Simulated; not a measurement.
# A convergence test on ZrSe2 (P-3m1): wavefunction cutoff

Aim: see how gap, energy and time of ZrSe2 (P-3m1) follow the wavefunction cutoff.

Main program and level: unnamed code; DFT, PBE, plane waves, PAW; PAW set soft_1.

### 1. Starting point

The structure is trigonal, space group P-3m1 (No. 164). Conventional cell: a = 3.766 Å, b = 3.766 Å, c = 6.150 Å, α = 90.00°, β = 90.00°, γ = 120.00°. Nearest to Zr lie 6 Se at 2.69 Å. Se has 3 Zr at 2.69 Å nearest. Farther neighbours and most contacts between anions are not listed.

Geometry: measured lattice cell, ions relaxed with PBE; the structure entry is the Materials Project's. The runs that relaxed it are not among those shown.

### 2. Wavefunction cutoff: 190 eV

Contents of input.yaml:

```yaml
crystal:
  lattice:
    - [3.766, 0.0, 0.0]
    - [-1.883, 3.261452, 0.0]
    - [0.0, 0.0, 6.15]
  atoms:
    - { symbol: Zr, position: [0.0, 0.0, 0.0] }
    - { symbol: Se, position: [0.6666666667, 0.3333333333, 0.7419461872] }
    - { symbol: Se, position: [0.3333333333, 0.6666666667, 0.2580538128] }
kpoints:
  mp_grid: { grid: [12, 12, 4] }
  band_path:
    path:
      - [0.0, 0.0, 0.0]
      - [0.49999998, 3.0e-08, 0.0]
      - [0.33333332, 0.33333337, 0.0]
      - [0.0, 0.0, 0.5]
      - [0.49999998, 3.0e-08, 0.5]
      - [0.33333332, 0.33333337, 0.5]
    npoints: 1
hamiltonian:
  xc: pbe
  pseudopotentials: { kind: paw, paw: { folder: soft_1 } }
scf:
  occupations: { method: fermi_dirac, width: 0.02 }
  n_extra_bands: 5
  max_iter: 80
output:
  eigenvalues: true
basis:
  ecutwfc: 190.0
```

Run with:

```sh
$ dft run input.yaml --threads 3 --pin off --max-ram 92160MiB --backend cuda --events-out ev --progress --plain --runs-dir out --devices 1 --max-vram 13GiB
```

Numbers of over 12 decimals in the logs are rounded to 6 here.

The program printed:

```text
Warning: basis.ecutwfc = 190 eV is below the records' recommended 420 eV, and the density's cutoff is lower with it unless basis.ecutrho_ratio is high enough to keep the records' density cutoff: compare with a run at a higher cutoff
scf.n_extra_bands = 5 over 22 filled bands (N_el = 44.0): the run solves 27 bands
GPUs: using 1 of 1 available (devices: 1).
Engine: dft, x86_64-unknown-linux-gnu
Pseudopotentials: kind: paw
Pseudopotential: Zr, paw, valence charge 12, recommended cutoff 420 eV (normal), soft_1/Zr.paw
Pseudopotential: Se, paw, valence charge 16, recommended cutoff 420 eV (normal), soft_1/Se.paw
Functional definition: PBE
  parameter kappa = 0.804
  parameter beta = 0.066725
  exchange = pbe_x(kappa = kappa, mu = beta*pi^2/3)
  correlation = pbe_c(beta = beta)
device memory: the entry about to start is reckoned to put 1.9 GiB on a device that reports 55.1 GiB free (of which the cap on the GPU budget leaves the run 13.0 GiB)
GPU FFT provider: cuFFT
GPU libraries: cuBLAS 13.8.2, cuFFT 12.4.0, cuSOLVER 12.3.4
Crystal: 3 atoms, lattice volume = 75.538 Å³
Basis set: ecut = 190 eV, 451 PW (Γ)
Bands: 27, of which v1, the nominal top of the filled ones, is band 22 counted from 1 (21 counted from 0)
Symmetry: 12 space group operations
Space group: P-3m1 (ITA 164), of the structure as read, at distance tolerance 4.2e-5 Å
k-points: 69 of 576
Non-local potential: Zr, projectors of the file, l = 0: 3, l = 1: 2, l = 2: 2, l = 3: 1
Non-local potential: Se, projectors of the file, l = 0: 2, l = 1: 2, l = 2: 3, l = 3: 1
PAW form: soft (Blöchl's): semilocal exchange-correlation on the pseudo side does not see the compensation charge
PAW one-centre angular grid: Zr, 590 points (default); XC on 64 Gauss nodes
PAW one-centre angular grid: Se, 590 points (default); XC on 64 Gauss nodes
Initial density: superposition of atomic densities (chi_scale 0.1, normalization cell, long waves kept (reshape's long-wave potential 0.07 eV rms))
Initial wavefunctions: pseudopotential atomic-orbital guess
GPU buffer pool allocated for 9720 grid points (all kernels)
GPU transforms: local potential and band sums: pruned to the plane-wave sphere, on 18×18×27
Functional: x = pbe(κ = 0.804, μ = 0.219515), c = pbe(β = 0.066725)
SCF iter   1: F=—  HF=-15120.083419 eV  |F-HF|=—  |Δ(HF+E_count)|=         —  Δρ=7.73e-2  dr2=1.78e1  ethr=3.10e-3  ⟨swp⟩=6.0  Hψ=8152  notcnv=0
preconditioner: auto → LDOS  [metal: Δε(μ)=0.037 eV  Ē_g=7.149 eV  σ=0.020 eV  W_gap=0.38  n_scr=22 (ndim 8)  ℏωp=17.1 eV  f_vac=0.072  D(μ)=1.32/eV (n_scr^D=2)  β→1.0]
SCF iter   2: F=—  HF=-15118.729620 eV  |F-HF|=—  |Δ(HF+E_count)|=    1.35e0  Δρ=7.22e-2  dr2=1.31e1  ethr=3.10e-3  ⟨swp⟩=3.6  Hψ=5843  notcnv=0
preconditioner: auto → Resta (q_TF=auto, 2.493 Å⁻¹)  ε∞=4.4  [insulator: Δε(μ)=1.660 eV  Ē_g=9.320 eV  σ=0.020 eV  W_gap=1.00  n_scr=22 (ndim 8)  ℏωp=17.1 eV  f_vac=0.099  D(μ)=0.00/eV (n_scr^D=0)  ε∞_Penn≈4.4  vacuum switching on, ρ_ref=6.3e-3 e/Å³  β→0.5]
SCF iter   3: F=—  HF=-15115.495166 eV  |F-HF|=—  |Δ(HF+E_count)|=    3.23e0  Δρ=1.58e-2  dr2=4.25e-1  ethr=3.10e-3  ⟨swp⟩=3.0  Hψ=4371  notcnv=0  defer=69
SCF iter   4: F=—  HF=-15115.480708 eV  |F-HF|=—  |Δ(HF+E_count)|=   1.45e-2  Δρ=1.27e-2  dr2=4.27e-1  ethr=9.66e-4  ⟨swp⟩=2.4  Hψ=2826  notcnv=0  defer=46
SCF iter   5: F=—  HF=-15115.421574 eV  |F-HF|=—  |Δ(HF+E_count)|=   5.91e-2  Δρ=5.43e-3  dr2=7.51e-2  ethr=9.66e-4  ⟨swp⟩=2.3  Hψ=2426  notcnv=0  defer=23
SCF iter   6: F=—  HF=-15115.411081 eV  |F-HF|=—  |Δ(HF+E_count)|=   1.05e-2  Δρ=1.42e-3  dr2=4.90e-3  ethr=1.71e-4  ⟨swp⟩=2.0  Hψ=2290  notcnv=0  defer=23
SCF iter   7: F=—  HF=-15115.410379 eV  |F-HF|=—  |Δ(HF+E_count)|=   7.01e-4  Δρ=2.77e-4  dr2=1.73e-4  ethr=1.11e-5  ⟨swp⟩=2.0  Hψ=2361  notcnv=0  defer=23
SCF iter   8: F=—  HF=-15115.410346 eV  |F-HF|=—  |Δ(HF+E_count)|=   3.27e-5  Δρ=4.16e-5  dr2=3.72e-6  ethr=3.93e-7  ⟨swp⟩=2.0  Hψ=2077  notcnv=0  defer=23
SCF iter   9: F=—  HF=-15115.410436 eV  |F-HF|=—  |Δ(HF+E_count)|=   8.94e-5  Δρ=2.61e-6  dr2=8.03e-9  ethr=2.27e-10  ⟨swp⟩=3.6  Hψ=5489  notcnv=0
SCF iter  10: F=-15115.410436 eV  HF=-15115.410436 eV  |F-HF|=1.13e-9  |Δ(HF+E_count)|=   2.22e-8  Δρ=6.02e-7  dr2=3.36e-10  ethr=1.83e-11  ⟨swp⟩=1.0  Hψ=4707  notcnv=0
SCF 1 converged in 10 iterations: F = -15115.410436 eV  dr2 = 3.36e-10
[...]
device memory: the entry about to start is reckoned to put 0.7 GiB on a device that reports 63.1 GiB free (of which the cap on the GPU budget leaves the run 13.0 GiB)
NSCF: frozen V_eff on 6 k-points
SCF converged after 10 iterations
Free energy (F): -15115.410436 eV
Harris-Foulkes:  -15115.410436 eV  (|F-HF|=1.13e-9)
Internal energy: -15115.410433 eV  (E = F + TS)
E sigma→0 (E₀):  -15115.410434 eV
Entropy (-TS):   -0.000003 eV (-0.001 meV/atom)
Fermi energy:    8.813972 eV
--- Per-component energies (eV) ---
  E_band       = -983.029026
  E_kinetic    = 540.907963
  E_local      = -6198.307641  (includes V_loc(G=0)·N_el)
  E_nonlocal   = -537.432021
  E_hartree    = 3127.958548
  E_xc         = -326.260588
  E_vxc        = -365.165213  (∫ρ·V_xc dr)
  E_paw        = -7316.084591  (= ΣΔE_a)
  E_vpaw       = -678.698527  (= ΣTr[D̂ρ^β])
  E_aug_tail   = -0.250374  (compensation charges beyond the density's cutoff)
  E_ewald      = -4405.941730
  E_smearing   = -0.000003  (= −TS)
  E_closure    = 0.000000  (closes the sum)
  Σ components = -15115.410436   (vs F -15115.410436, Δ=0.00e0)
--- Band table (eV; the first three rows and the last of 69) ---
  k-point 0: bands = [... 18 lower, 6.0463, 8.6331, 8.6331, 8.6691, 9.8230, 9.8230, 10.1631, 12.8681, ... 1 higher]
  k-point 1: bands = [... 18 lower, 6.0759, 7.5878, 8.5287, 8.5287, 9.7730, 9.7730, 10.4845, 13.0805, ... 1 higher]
  k-point 2: bands = [... 18 lower, 6.1089, 6.4486, 8.4307, 8.4307, 9.7571, 9.7571, 10.5557, 13.3098, ... 1 higher]
  k-point 68: bands = [... 18 lower, 5.3332, 6.2141, 6.6084, 6.6084, 10.5499, 10.8312, 10.8312, 13.6398, ... 1 higher]
```

Wall time 6.2 s (1 × NVIDIA H100 80GB HBM3 (shared by 6 runs) with 3 threads of AMD EPYC 7R13 (Zen 3), shared host); peak memory 0.92 GiB.

The column dr2 measures how far the density is from self-consistency, as an energy; F and HF (Harris–Foulkes) agree once it is small.

Numbers from this step:

* gap: 0.2880 eV
* valence top at: Γ
* conduction bottom at: L
* least direct gap: 1.154 eV

The gap is indirect, with the least direct gap 0.87 eV higher.

### 3. Wavefunction cutoff: 290 eV

Edit input.yaml of step 2 so:

```diff
@@ -24,3 +24,3 @@
 scf:
-  occupations: { method: fermi_dirac, width: 0.02 }
+  occupations: { method: fixed }
   n_extra_bands: 5
@@ -30,2 +30,2 @@
 basis:
-  ecutwfc: 190.0
+  ecutwfc: 290.0
```

The program printed:

```text
[...]
GPUs: using 1 of 1 available (devices: 1).
[...]
GPU FFT provider: cuFFT
GPU libraries: cuBLAS 13.8.2, cuFFT 12.4.0, cuSOLVER 12.3.4
Crystal: 3 atoms, lattice volume = 75.538 Å³
Basis set: ecut = 290 eV, 845 PW (Γ)
Bands: 27, of which v1, the nominal top of the filled ones, is band 22 counted from 1 (21 counted from 0)
[... 1 set-up line as in the run before ...]
[...]
k-points: 69 of 576
[...]
--- Band table (eV; the first three rows and the last of 69) ---
  k-point 0: bands = [... 18 lower, 6.1772, 8.7919, 8.7919, 8.8258, 9.8726, 9.8726, 10.2365, 12.9779, ... 1 higher]
  k-point 1: bands = [... 18 lower, 6.2065, 7.7174, 8.6865, 8.6865, 9.8575, 9.8575, 10.5682, 13.1996, ... 1 higher]
  k-point 2: bands = [... 18 lower, 6.2373, 6.5511, 8.5848, 8.5848, 9.8424, 9.8424, 10.6840, 13.4324, ... 1 higher]
  k-point 68: bands = [... 18 lower, 5.4530, 6.2961, 6.7382, 6.7382, 10.6603, 10.9254, 10.9254, 13.7412, ... 1 higher]
[key lines of the parts left out:]
SCF converged after 10 iterations
Free energy (F): -15125.946249 eV
Fermi energy:    8.825765 eV
```

The job ended after 7.6 s (1 × NVIDIA H100 80GB HBM3 (shared by 6 runs) with 3 threads; peak memory 0.9 GiB).

Numbers from this step:

* gap: 0.2153 eV
* valence top at: Γ
* conduction bottom at: L
* least direct gap: 1.047 eV

The gap is 0.215 eV, −0.073 eV from the run before at this level.

### 4. Wavefunction cutoff: 420 eV (the default)

input.yaml, the sections that differ from step 3:

```yaml
kpoints:
  mp_grid: { grid: [12, 12, 4] }
  band_path:
    path:
      - [[0.0, 0.0, 0.0], [0.49999998, 3.0e-08, 0.0], [0.33333332, 0.33333337, 0.0], [0.0, 0.0, 0.0], [0.0, 0.0, 0.5], [0.49999998, 3.0e-08, 0.5], [0.33333332, 0.33333337, 0.5], [0.0, 0.0, 0.5]]
      - [[0.49999998, 3.0e-08, 0.5], [0.49999998, 3.0e-08, 0.0]]
      - [[0.33333332, 0.33333337, 0.5], [0.33333332, 0.33333337, 0.0]]
    npoints: 10
scf:
  occupations: { method: fermi_dirac, width: 0.02 }
  n_extra_bands: 5
output:
  eigenvalues: true
  write_density: true
  write_potential: true
  elf: true
  volumetric_format: npy
# crystal, hamiltonian: as in step 3
# basis: removed
```

The program printed:

```text
[...]
GPUs: using 1 of 1 available (devices: 1).
[...]
GPU FFT provider: cuFFT
GPU libraries: cuBLAS 13.8.2, cuFFT 12.4.0, cuSOLVER 12.3.4
Crystal: 3 atoms, lattice volume = 75.538 Å³
Basis set: ecut = 420 eV, 1473 PW (Γ)
Bands: 27, of which v1, the nominal top of the filled ones, is band 22 counted from 1 (21 counted from 0)
[... 1 set-up line as in the run before ...]
[...]
k-points: 69 of 576
[...]
--- Band table (eV; the first three rows and the last of 69) ---
  k-point 0: bands = [... 18 lower, 6.1822, 8.7973, 8.7973, 8.8305, 9.8749, 9.8749, 10.2344, 12.9728, ... 1 higher]
  k-point 1: bands = [... 18 lower, 6.2116, 7.7224, 8.6916, 8.6916, 9.8594, 9.8594, 10.5700, 13.1942, ... 1 higher]
  k-point 2: bands = [... 18 lower, 6.2426, 6.5557, 8.5897, 8.5897, 9.8432, 9.8432, 10.6851, 13.4291, ... 1 higher]
  k-point 68: bands = [... 18 lower, 5.4583, 6.2992, 6.7425, 6.7425, 10.6630, 10.9274, 10.9274, 13.7342, ... 1 higher]
[key lines of the parts left out:]
SCF converged after 9 iterations
Free energy (F): -15126.081213 eV
Fermi energy:    8.936970 eV
```

It took 7 s on 1 × NVIDIA H100 80GB HBM3 (shared by 6 runs) with 3 threads; peak memory 0.94 GiB; 5.4 s of CPU time.

This step gave:

```
gap                  : 0.2121 eV
valence top at       : Γ
conduction bottom at : L
least direct gap     : 1.044 eV
```

The gap is 0.212 eV, −0.003 eV from the run before at this level.

### 5. Wavefunction cutoff: 630 eV

input.yaml, the sections that differ from step 4:

```yaml
kpoints:
  mp_grid: { grid: [12, 12, 4] }
  band_path:
    path:
      - [0.0, 0.0, 0.0]
      - [0.49999998, 3.0e-08, 0.0]
      - [0.33333332, 0.33333337, 0.0]
      - [0.0, 0.0, 0.5]
      - [0.49999998, 3.0e-08, 0.5]
      - [0.33333332, 0.33333337, 0.5]
    npoints: 1
scf:
  occupations: { method: fixed }
  n_extra_bands: 5
  max_iter: 80
output:
  eigenvalues: true
basis:
  ecutwfc: 630.0
# crystal, hamiltonian: as in step 4
```

The program printed:

```text
[...]
GPUs: using 1 of 1 available (devices: 1).
[...]
GPU FFT provider: cuFFT
GPU libraries: cuBLAS 13.8.2, cuFFT 12.4.0, cuSOLVER 12.3.4
Crystal: 3 atoms, lattice volume = 75.538 Å³
Basis set: ecut = 630 eV, 2743 PW (Γ)
Bands: 27, of which v1, the nominal top of the filled ones, is band 22 counted from 1 (21 counted from 0)
[... 1 set-up line as in the run before ...]
[...]
k-points: 69 of 576
[...]
--- Band table (eV; the first three rows and the last of 69) ---
  k-point 0: bands = [... 18 lower, 6.1822, 8.7972, 8.7972, 8.8305, 9.8748, 9.8748, 10.2343, 12.9727, ... 1 higher]
  k-point 1: bands = [... 18 lower, 6.2116, 7.7223, 8.6915, 8.6915, 9.8593, 9.8593, 10.5698, 13.1941, ... 1 higher]
  k-point 2: bands = [... 18 lower, 6.2426, 6.5557, 8.5897, 8.5897, 9.8432, 9.8432, 10.6850, 13.4290, ... 1 higher]
  k-point 68: bands = [... 18 lower, 5.4582, 6.2991, 6.7424, 6.7424, 10.6630, 10.9273, 10.9273, 13.7341, ... 1 higher]
[key lines of the parts left out:]
SCF converged after 10 iterations
Free energy (F): -15126.082305 eV
Fermi energy:    8.830462 eV
```

Run time: 7.9 s. Hardware: 1 × NVIDIA H100 80GB HBM3 (shared by 6 runs) with 3 threads; peak memory 0.92 GiB; 7 s of CPU time.

This step gave:

| Quantity | Value |
| --- | --- |
| gap | 0.2121 eV |
| valence top at | Γ |
| conduction bottom at | L |
| least direct gap | 1.044 eV |

The gap is 0.212 eV, as in the run before at this level.

### 6. The series

Differences are against the last row; a negative gap means that bands overlap, and a run with a band path holds that path's time. Times are wall times on 1 × NVIDIA H100 80GB HBM3 (shared by 6 runs) with 3 threads of AMD EPYC 7R13 (Zen 3), shared host, good to a factor of about two.

| wavefunction cutoff | gap (eV) | direct gap (eV) | gap error (eV) | energy error (meV/atom) | irreducible k | time |
| --- | --- | --- | --- | --- | --- | --- |
| 190 eV | 0.288 | 1.154 | +0.076 | +3557.3 | 69 | 6.2 s |
| 290 eV | 0.215 | 1.047 | +0.003 | +45.4 | 69 | 7.6 s |
| 420 eV | 0.212 | 1.044 | +0.000 | +0.4 | 69 | 7 s |
| 630 eV | 0.212 | 1.044 | +0.000 | +0.0 | 69 | 7.9 s |

### 7. Summary of results

| Item | Value |
| --- | --- |
| 190 eV | 0.288 eV |
| 290 eV | 0.215 eV |
| 420 eV | 0.212 eV |
| 630 eV | 0.212 eV |

What this shows: The gap holds to 0.02 eV from 290 eV on. At 190 eV the gap is off by +0.076 eV and the energy by +3557 meV/atom.

[Paths, hosts, dates, memory and timing lines, banners, echoed tables and standing remarks are left out of the program output.]

[Logs are printed without paths, hosts, clocks, repeated set-up lines and the standing remarks that a program may print on its own settings, such as how far it seeks lower states.]

[Runs of the session that timed out or met a known fault of the program may be left out.]

[Cells called generated may have been cut or substituted from an entry of the Crystallography Open Database or the Materials Project.]

[Hosts, paths, dates, database ids (printed as entryN), source tags and the programs' standing remarks are cut or masked in the printed files.]
